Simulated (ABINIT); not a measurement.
A series of runs on AlN (P6_3mc).

The database entry behind the starting cell differs from later determinations by our own check (inner coordinate u about 0.002 short), so it need not match the best structure at ambient conditions.

It takes space group P6_3mc (No. 186, hexagonal). Conventional cell: a = 3.113 Å, b = 3.113 Å, c = 4.981 Å, α = 90.00°, β = 90.00°, γ = 120.00°. Nearest to Al lie 4 N at 1.89 Å. Nearest to N lie 4 Al at 1.89 Å. Farther neighbours and most contacts between anions are not listed.

```xyz
4
Lattice="3.1130 0.0000 0.0000 -1.5565 2.6959 0.0000 0.0000 0.0000 4.9810" Properties=species:S:1:pos:R:3 pbc="T T T"
Al    0.0000    1.7973    0.0000
Al    1.5565    0.8986    2.4905
N     0.0000    1.7973    1.8928
N     1.5565    0.8986    4.3833
```

The cell and positions come from the Crystallography Open Database and are kept as given unless a step says otherwise.

G0W0 on LDA (6×6×4 mesh, Godby-Needs plasmon pole), bands and screening cutoff raised together. Program: ABINIT 10.8.3.

```
                             run  1000 / bands  G0W0 gap (eV)
360 bands, screening to 300.4 eV         2.778          5.857
237 bands, screening to 225.3 eV         4.219          5.836
102 bands, screening to 125.2 eV         9.804          5.732
```

Question: Fit the values against 1000 / bands by a straight line and predict the withheld run, 158 bands, screening to 170.3 eV (1000 / bands = 6.329). How good is the prediction?

Least squares: the means are x = 5.6 and y = 5.808 eV; Σ(x − x̄)(y − ȳ) = -0.4964 and Σ(x − x̄)² = 27.54, so the slope is -0.01802.

G0W0: 5.909 −0.01802 x eV, with an r.m.s. residual of 0.002 eV. It predicts 5.795 eV; the run gave 5.805 eV, a miss of +0.010 eV, 8 % of the range of the series. The prediction is good.

The intercept estimates the gap at the basis limit on this mesh.

Limits: not at the basis limit.

Measured cost of this study's runs, whether or not they are used above (ABINIT, LDA, AlN, 4 atoms, k-mesh 6×6×4, cutoff 36 Ha), all on 4 MPI ranks of Arm Neoverse V2, shared host:

| run | bands | screening cutoff | frequencies | wall time |
| --- | --- | --- | --- | --- |
| SCF | – | – | – | 7.3 s |
| states at fixed density | 775 | – | – | 2.2 min |
| screening | 102 | 4.6 Ha | plasmon pole | 70 s |
| G0W0 self-energy | 102 | 4.6 Ha | plasmon pole | 14 s |
| screening | 158 | 6.3 Ha | plasmon pole | 2.3 min |
| G0W0 self-energy | 158 | 6.3 Ha | plasmon pole | 44 s |
| screening | 237 | 8.3 Ha | plasmon pole | 6.4 min |
| G0W0 self-energy | 237 | 8.3 Ha | plasmon pole | 2.1 min |
| screening | 360 | 11 Ha | plasmon pole | 16 min |
| G0W0 self-energy | 360 | 11 Ha | plasmon pole | 8.2 min |

Each time is that of one step. Some steps read the files of earlier runs, which need not all be listed here.

[Paths, hosts, dates, memory and timing lines, banners, echoed tables and standing remarks are left out of the program output.]

[Logs are printed without paths, hosts, clocks, repeated set-up lines and the standing remarks that a program may print on its own settings, such as how far it seeks lower states.]

[Runs of the session that timed out or met a known fault of the program may be left out.]

[Hosts, paths, dates, database ids (printed as entryN), source tags and the programs' standing remarks are cut or masked in the printed files.]

[G0W0 gaps are taken among the corrected bands and points alone; a level outside them can change the order at an edge.]

[Where the unnamed code stands beside ABINIT at settings called matched, ABINIT's density can come from a denser mesh and the files from another edition; pairs whose starting gaps differed by over 0.03 eV were left out, so agreement reads better than it is.]
